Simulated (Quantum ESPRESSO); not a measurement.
# Near-edge structure at the O K edge of KNaSO4 (P-3m1), part 2 of 2

Wanted: the O K-edge spectrum of KNaSO4 (P-3m1), site by site, with its photon-energy scale.

Quantum ESPRESSO 7.5; X-ray absorption near-edge structure, plane-wave PAW LDA, one-electron final states by a Lanczos continued fraction.

So far. Step 10 (Spectrum with FCH, O atom 7): Main maxima below 24 eV (height): 1.3 eV (2.46), 2.3 eV (3.12), 5.9 eV (1.07), 10.2 eV (0.89), 14.1 eV (0.63) and 20.9 eV (1.16).  Step 10 (Spectrum with FCH, O atom 7): The hole costs E(hole) − E(ground) = 529.59 eV, and the lowest empty level of the hole cell lies at 7.27 eV, which puts the zero at 536.86 eV. One term is added: -8.83 eV, since the hole is spin-paired here and a spin-polarised one costs that much less in the free atom (computed apart).

### Step 13. Spectrum with FCH, other settings, O atom 7

Another set-up is tried: k mesh from sound to 1×1×1.

The input, xspectra.in:

```
&input_xspectra
   calculation='xanes_dipole', edge='K'
   prefix='x', outdir='tmp', xiabs=4, xe0=5.3306
   xonly_plot=.false., x_save_file='xanes.sav'
   xniter=3000, xcheck_conv=20, xerror=0.005
   xcoordcrys=.false., xepsilon(1)=1, xepsilon(2)=0, xepsilon(3)=0
/
&plot
   xnepoint=413, xemin=-10, xemax=45, terminator=.true., cut_occ_states=.true.
   xgamma=0.4
/
&pseudos
   filecore='../O.wfc'
/
&cut_occ
   cut_desmooth=0.1, cut_stepl=0.05, cut_stepu=0.05, cut_ierror=1e-5
/
1 1 1 0 0 0
```

The run is started by

```
$ OMP_NUM_THREADS=1 mpirun --oversubscribe --bind-to none -np 4 xspectra.x -in xspectra.in > xspectra.out
```

It took 6.4 s on 4 MPI ranks of Intel Xeon 6975P-C (Granite Rapids), shared host; peak memory 0.2 GiB.

The run finished. A setting was moved off its sound value on purpose, so it serves as a test and not as the result.

The fault put into the input: the spectrum is summed over the zone centre alone.

The scaled spectrum changes by 46 % r.m.s. The highest intensity below 16 eV goes from 2.3 eV (3.12) to 1.9 eV (4.34).

```
E (eV)  first run  this run
  -2.0       0.10      0.11
  -0.5       0.27      0.50
   1.0       2.23      1.03
   2.5       3.05      3.42
   4.0       1.40      1.28
   5.5       1.00      0.70
   7.0       0.89      1.76
   8.5       0.64      0.68
  10.0       0.86      0.70
  11.5       0.65      0.59
  13.0       0.57      0.19
  14.5       0.62      0.50
  16.0       0.58      0.28
  17.5       0.61      1.08
  19.0       0.78      0.58
  20.5       1.12      0.84
  22.0       0.91      0.75
  23.5       0.68      1.97
  25.0       0.74      0.60
  26.5       0.54      0.39
  28.0       0.53      0.47
  29.5       0.53      0.51
  31.0       0.56      0.44
```

### Step 14. Cell with FCH, O atom 8

The input, scf.in:

```
&control
   calculation='scf', prefix='x', pseudo_dir='../pp', outdir='tmp', tprnfor=.true.
/
&system
   ibrav=0, nat=14, ntyp=5, nbnd=52
   ecutwfc=62, ecutrho=360
   occupations='fixed'
   tot_charge=1
/
&electrons
   conv_thr=1.4e-07, electron_maxstep=120
   mixing_beta=0.5
/
ATOMIC_SPECIES
K 1.0 K.lda-spn-kjpaw.UPF
S 1.0 S.lda-nl-kjpaw.UPF
Na 1.0 Na.lda-spnl-kjpaw.UPF
O 1.0 O.lda-n-kjpaw.UPF
O0 1.0 O.lda-n-kjpaw-1sch.UPF
CELL_PARAMETERS angstrom
  -2.84191604 -4.92234298 0.00000000
  -5.68383208 0.00000000 0.00000000
  0.00000000 0.00000000 -7.25956800
ATOMIC_POSITIONS crystal
K    0.66666667 0.66666667 0.66429700
K    0.33333333 0.33333333 0.33570300
S    0.66666667 0.66666667 0.21546300
S    0.33333333 0.33333333 0.78453700
Na   0.00000000 0.00000000 0.00000000
Na   0.00000000 0.00000000 0.50000000
O    0.33333333 0.33333333 0.98616500
O0   0.19010717 0.61978567 0.71139600
O    0.80989283 0.38021433 0.28860400
O    0.66666667 0.66666667 0.01383500
O    0.80989283 0.80989283 0.28860400
O    0.61978567 0.19010717 0.71139600
O    0.19010717 0.19010717 0.71139600
O    0.38021433 0.80989283 0.28860400
K_POINTS automatic
4 4 3 0 0 0
```

The run is started by

```
$ OMP_NUM_THREADS=1 mpirun --oversubscribe --bind-to none -np 4 pw.x -nk 4 -in scf.in > scf.out
```

Elapsed: 83 s, on 4 MPI ranks; peak memory 0.38 GiB.

Energy with the hole: -78911.953 eV, cores included.

### Step 15. Spectrum with FCH, O atom 8

xspectra.in, as its differences from that of step 13:

```diff
@@ -2,3 +2,3 @@
    calculation='xanes_dipole', edge='K'
-   prefix='x', outdir='tmp', xiabs=4, xe0=5.3306
+   prefix='x', outdir='tmp', xiabs=5, xe0=5.2586
    xonly_plot=.false., x_save_file='xanes.sav'
@@ -17,2 +17,2 @@
 /
-1 1 1 0 0 0
+5 5 3 0 0 0
```

The run is started by

```
$ OMP_NUM_THREADS=1 mpirun --oversubscribe --bind-to none -np 4 xspectra.x -nk 4 -in xspectra.in > xspectra.out
```

Wall time 7.3 min (4 MPI ranks); peak memory 0.24 GiB; 29 min of CPU time.

The O K spectrum, O atom 8, full core hole (charged cell) (energy from the lowest empty level; intensity scaled to a mean of 1 over the first 20 eV; the points at xe0, where the cut of filled states can leave a spike, are interpolated; polarised curves are means over the symmetry-equivalent atoms):

```
E (eV)  isotropic  ε ⊥ c  ε ∥ c
  -2.0       0.09   0.10   0.06
  -1.5       0.12   0.14   0.07
  -1.0       0.16   0.20   0.09
  -0.5       0.26   0.32   0.13
   0.0       0.51   0.65   0.21
   0.5       1.07   1.41   0.39
   1.0       1.90   2.52   0.67
   1.5       1.86   2.40   0.78
   2.0       1.65   1.94   1.07
   2.5       2.95   3.22   2.42
   3.0       3.37   3.07   3.96
   3.5       2.49   2.02   3.42
   4.0       1.58   1.48   1.79
   4.5       1.21   1.31   1.00
   5.0       1.05   1.22   0.71
   5.5       1.08   1.34   0.55
   6.0       1.03   1.25   0.58
   6.5       0.83   0.93   0.61
   7.0       0.80   0.88   0.65
   7.5       0.70   0.76   0.58
   8.0       0.66   0.66   0.65
   8.5       0.64   0.59   0.74
   9.0       0.62   0.55   0.77
   9.5       0.60   0.52   0.77
  10.0       0.63   0.57   0.76
  10.5       0.75   0.69   0.86
  11.0       0.79   0.74   0.87
  11.5       0.73   0.66   0.86
  12.0       0.68   0.57   0.88
  12.5       0.57   0.47   0.78
  13.0       0.51   0.47   0.60
  13.5       0.53   0.53   0.52
  14.0       0.53   0.55   0.50
  14.5       0.67   0.69   0.64
  15.0       0.75   0.75   0.74
  15.5       0.66   0.61   0.74
  16.0       0.60   0.57   0.67
  16.5       0.64   0.61   0.70
  17.0       0.64   0.59   0.75
  17.5       0.62   0.59   0.69
  18.0       0.60   0.60   0.59
  18.5       0.68   0.71   0.64
  19.0       0.79   0.85   0.67
  19.5       0.87   0.98   0.66
  20.0       0.85   0.97   0.59
  20.5       0.81   0.94   0.54
  21.0       0.82   0.94   0.56
  21.5       0.80   0.91   0.57
  22.0       0.77   0.86   0.60
  22.5       0.69   0.75   0.56
  23.0       0.65   0.70   0.55
  23.5       0.55   0.58   0.50
  24.0       0.50   0.53   0.46
  24.5       0.53   0.56   0.46
  25.0       0.54   0.57   0.48
  25.5       0.50   0.52   0.45
  26.0       0.48   0.50   0.42
  26.5       0.49   0.51   0.46
  27.0       0.52   0.56   0.45
  27.5       0.58   0.64   0.45
  28.0       0.55   0.59   0.46
  28.5       0.53   0.55   0.51
  29.0       0.55   0.54   0.56
  29.5       0.50   0.48   0.53
  30.0       0.46   0.46   0.47
  30.5       0.48   0.49   0.47
  31.0       0.49   0.48   0.49
  31.5       0.49   0.48   0.51
  32.0       0.48   0.47   0.50
```

Main maxima below 24 eV (height): 1.3 eV (2.09), 2.9 eV (3.39), 5.7 eV (1.11), 10.8 eV (0.80), 14.9 eV (0.75) and 19.6 eV (0.88). 

The hole costs E(hole) − E(ground) = 529.91 eV, and the lowest empty level of the hole cell lies at 6.92 eV, which puts the zero at 536.83 eV. With the free-atom term of -8.83 eV for this edge, the photon energy is 528.00 eV.

### Step 16. Another broadening

The input, xspectra_plot.in:

```
&input_xspectra
   calculation='xanes_dipole', edge='K'
   prefix='x', outdir='tmp', xiabs=5, xe0=5.2586
   xonly_plot=.true., x_save_file='xanes.sav'
   xniter=3000, xcheck_conv=20, xerror=0.005
   xcoordcrys=.false., xepsilon(1)=1, xepsilon(2)=0, xepsilon(3)=0
/
&plot
   xnepoint=413, xemin=-10, xemax=45, terminator=.true., cut_occ_states=.true.
   gamma_mode='variable', gamma_energy(1)=4, gamma_energy(2)=25, gamma_value(1)=0.3, gamma_value(2)=2.5
/
&pseudos
   filecore='../O.wfc'
/
&cut_occ
   cut_desmooth=0.1, cut_stepl=0.05, cut_stepu=0.05, cut_ierror=1e-5
/
5 5 3 0 0 0
```

The run is started by

```
$ OMP_NUM_THREADS=1 xspectra.x -in xspectra_plot.in > xspectra_plot.out
```

Wall time 5.7 s (1 MPI rank); peak memory 0.05 GiB.

With a Lorentzian half width 0.3 eV up to 4 eV, rising linearly to 2.5 eV at 25 eV (counted from xe0, 1.7 eV below the zero used here), the maxima are 1.1 eV (2.30), 2.9 eV (3.49) and 19.8 eV (0.69).

### Step 17. Cell with XCH, O atom 7

The holes are 5.7 Å apart. The excited electron is kept in the cell, where it fills the lowest empty states and screens the hole.

Changed against the first core-hole run: core hole to XCH.

scf.in, as its differences from that of step 14:

```diff
@@ -4,6 +4,5 @@
 &system
-   ibrav=0, nat=14, ntyp=5, nbnd=52
+   ibrav=0, nat=14, ntyp=5, nbnd=60
    ecutwfc=62, ecutrho=360
-   occupations='fixed'
-   tot_charge=1
+   occupations='smearing', smearing='gaussian', degauss=0.003
 /
@@ -17,4 +16,4 @@
 Na 1.0 Na.lda-spnl-kjpaw.UPF
+O0 1.0 O.lda-n-kjpaw-1sch.UPF
 O 1.0 O.lda-n-kjpaw.UPF
-O0 1.0 O.lda-n-kjpaw-1sch.UPF
 CELL_PARAMETERS angstrom
@@ -30,4 +29,4 @@
 Na   0.00000000 0.00000000 0.50000000
-O    0.33333333 0.33333333 0.98616500
-O0   0.19010717 0.61978567 0.71139600
+O0   0.33333333 0.33333333 0.98616500
+O    0.19010717 0.61978567 0.71139600
 O    0.80989283 0.38021433 0.28860400
```

The run is started by

```
$ OMP_NUM_THREADS=1 mpirun --oversubscribe --bind-to none -np 4 pw.x -nk 4 -in scf.in > scf.out
```

It took 40 s on 4 MPI ranks; peak memory 0.37 GiB; 2.7 min of CPU time.

Energy with the hole: -78904.147 eV, cores included.

### Step 18. Spectrum with XCH, O atom 7

Changed against the first core-hole run: core hole to XCH.

xspectra.in, as its differences from that of step 15:

```diff
@@ -2,3 +2,3 @@
    calculation='xanes_dipole', edge='K'
-   prefix='x', outdir='tmp', xiabs=5, xe0=5.2586
+   prefix='x', outdir='tmp', xiabs=4, xe0=5.1583
    xonly_plot=.false., x_save_file='xanes.sav'
```

The run is started by

```
$ OMP_NUM_THREADS=1 mpirun --oversubscribe --bind-to none -np 4 xspectra.x -nk 4 -in xspectra.in > xspectra.out
```

Run time: 4.4 min. Hardware: 4 MPI ranks; peak memory 0.24 GiB.

```
E (eV)  first run  this run
  -2.0       0.10      0.07
  -1.0       0.17      0.12
   0.0       0.52      0.28
   1.0       2.23      1.02
   2.0       2.79      2.50
   3.0       2.17      2.75
   4.0       1.40      2.10
   5.0       1.05      1.15
   6.0       1.06      1.14
   7.0       0.89      0.92
   8.0       0.63      0.63
   9.0       0.68      0.65
  10.0       0.86      0.77
  11.0       0.76      0.67
  12.0       0.53      0.62
  13.0       0.57      0.62
  14.0       0.62      0.69
  15.0       0.59      0.57
  16.0       0.58      0.57
  17.0       0.62      0.60
  18.0       0.62      0.60
  19.0       0.78      0.80
  20.0       0.99      0.95
  21.0       1.16      1.16
  22.0       0.91      0.85
  23.0       0.72      0.70
  24.0       0.73      0.72
  25.0       0.74      0.75
  26.0       0.62      0.65
  27.0       0.53      0.56
  28.0       0.53      0.54
  29.0       0.56      0.55
  30.0       0.57      0.57
  31.0       0.56      0.56
  32.0       0.50      0.50
```

The scaled spectrum changes by 26 % r.m.s. A shift of +0.6 eV leaves 14 %. The highest intensity below 16 eV goes from 2.3 eV (3.12) to 2.9 eV (2.76).

The photon energy of the zero moves by +0.85 eV.

### Step 19. What the core hole does

Both curves are counted from their own zero, so only the shift of weight within the empty states shows.

```
E (eV)  no hole   FCH
  -2.0     0.04  0.10
  -1.0     0.06  0.17
   0.0     0.10  0.52
   1.0     0.24  2.23
   2.0     0.60  2.79
   3.0     1.18  2.17
   4.0     2.30  1.40
   5.0     2.60  1.05
   6.0     1.93  1.06
   7.0     1.56  0.89
   8.0     1.17  0.63
   9.0     0.92  0.68
  10.0     0.93  0.86
  11.0     0.73  0.76
  12.0     0.80  0.53
  13.0     0.71  0.57
  14.0     0.86  0.62
  15.0     0.63  0.59
  16.0     0.60  0.58
  17.0     0.66  0.62
  18.0     0.57  0.62
  19.0     0.66  0.78
  20.0     0.74  0.99
  21.0     1.08  1.16
  22.0     0.95  0.91
  23.0     0.76  0.72
  24.0     0.73  0.73
  25.0     0.77  0.74
  26.0     0.76  0.62
  27.0     0.79  0.53
  28.0     0.67  0.53
  29.0     0.65  0.56
  30.0     0.66  0.57
  31.0     0.65  0.56
  32.0     0.60  0.50
```

With each curve scaled to its own mean, the area from −2 to 6 eV with the hole is 10.7 against 8.0, and the centre of weight from −1 to 20 eV moves by -1.3 eV, while the pattern of peaks shifts by -2.6 eV: the hole pulls the absorber's empty states down.

### Step 20. The sites side by side

```
atom                                surroundings  onset shift (eV)  energy of the highest intensity below 16 eV
   7  1 S at 1.46 Å (terminal, site symmetry 3m)             +0.00                                          2.3
   8   1 S at 1.51 Å (terminal, site symmetry m)             -0.03                                          2.9
```

On one energy scale, from the first site's zero:

```
E (eV)  atom 7  atom 8
  -2.0    0.10    0.09
  -1.0    0.17    0.17
   0.0    0.52    0.53
   1.0    2.23    1.95
   2.0    2.79    1.70
   3.0    2.17    3.35
   4.0    1.40    1.54
   5.0    1.05    1.04
   6.0    1.06    1.01
   7.0    0.89    0.80
   8.0    0.63    0.66
   9.0    0.68    0.62
  10.0    0.86    0.64
  11.0    0.76    0.78
  12.0    0.53    0.67
  13.0    0.57    0.51
  14.0    0.62    0.54
  15.0    0.59    0.75
  16.0    0.58    0.60
  17.0    0.62    0.64
  18.0    0.62    0.60
  19.0    0.78    0.79
  20.0    0.99    0.84
  21.0    1.16    0.82
  22.0    0.91    0.77
  23.0    0.72    0.65
  24.0    0.73    0.50
  25.0    0.74    0.54
  26.0    0.62    0.48
  27.0    0.53    0.53
  28.0    0.53    0.55
  29.0    0.56    0.55
  30.0    0.57    0.46
  31.0    0.56    0.49
  32.0    0.50    0.48
```

### Step 21. Results

```
absorber and edge                               : O K, atom 7 of the ground-state input (counted from 1)
surroundings                                    : 1 S at 1.46 Å (terminal, site symmetry 3m)
highest intensity below 16 eV                   : 2.3 eV above the zero, height 3.12
photon energy of the zero, with the added terms : 528.0 eV (raw 536.9 eV; LDA puts this hole about 4 eV below PBE, itself good to a few eV)
```

In words: The O K edge of atom 7, with 1 S at 1.46 Å (terminal, site symmetry 3m), has its highest intensity of the first 16 eV at 2.3 eV above the zero, near 530 eV in photon energy (LDA puts this hole about 4 eV below PBE, itself good to a few eV), 3.1 times the mean level of the first 20 eV (Lorentzian half width 0.4 eV). The O K spectra of the 2 sites differ in shape by up to 20 % r.m.s. after the best shift, and their zeros spread over 0.03 eV. With each curve scaled to its own mean, the area from −2 to 6 eV with the hole is 10.7 against 8.0, and the centre of weight from −1 to 20 eV moves by -1.3 eV, while the pattern of peaks shifts by -2.6 eV: the hole pulls the absorber's empty states down. Changing the core hole to XCH alters the shape by 26 % r.m.s., so the choice matters here. At the O K edge of atom 7 polarisation matters most near 1.1 eV, where the curves differ by 5.9 on this scale. The holes are only 5.7 Å apart, so the shape is probably not converged with cell size; no larger cell was run here. Lifetime broadening is put in by hand, and intensities beyond about 20 eV depend on it and on the partial waves; weight that the partial waves miss at high energy is lost. The structure is a computed Materials Project entry and may be a hypothetical form.

[Logs are printed without paths, hosts, clocks, repeated set-up lines and the standing remarks that a program may print on its own settings, such as how far it seeks lower states.]

[Hosts, paths, dates, database ids (printed as entryN), source tags and the programs' standing remarks are cut or masked in the printed files.]

[Lists of maxima count a maximum above −3 eV only where it reaches 4 % of the highest in the window and stands out from its surroundings by 2 % of it (1.5 % where it reaches 55 %); shoulders and weaker maxima are passed over, and of the rest the first, up to two pre-edge ones and the few strongest are named.]
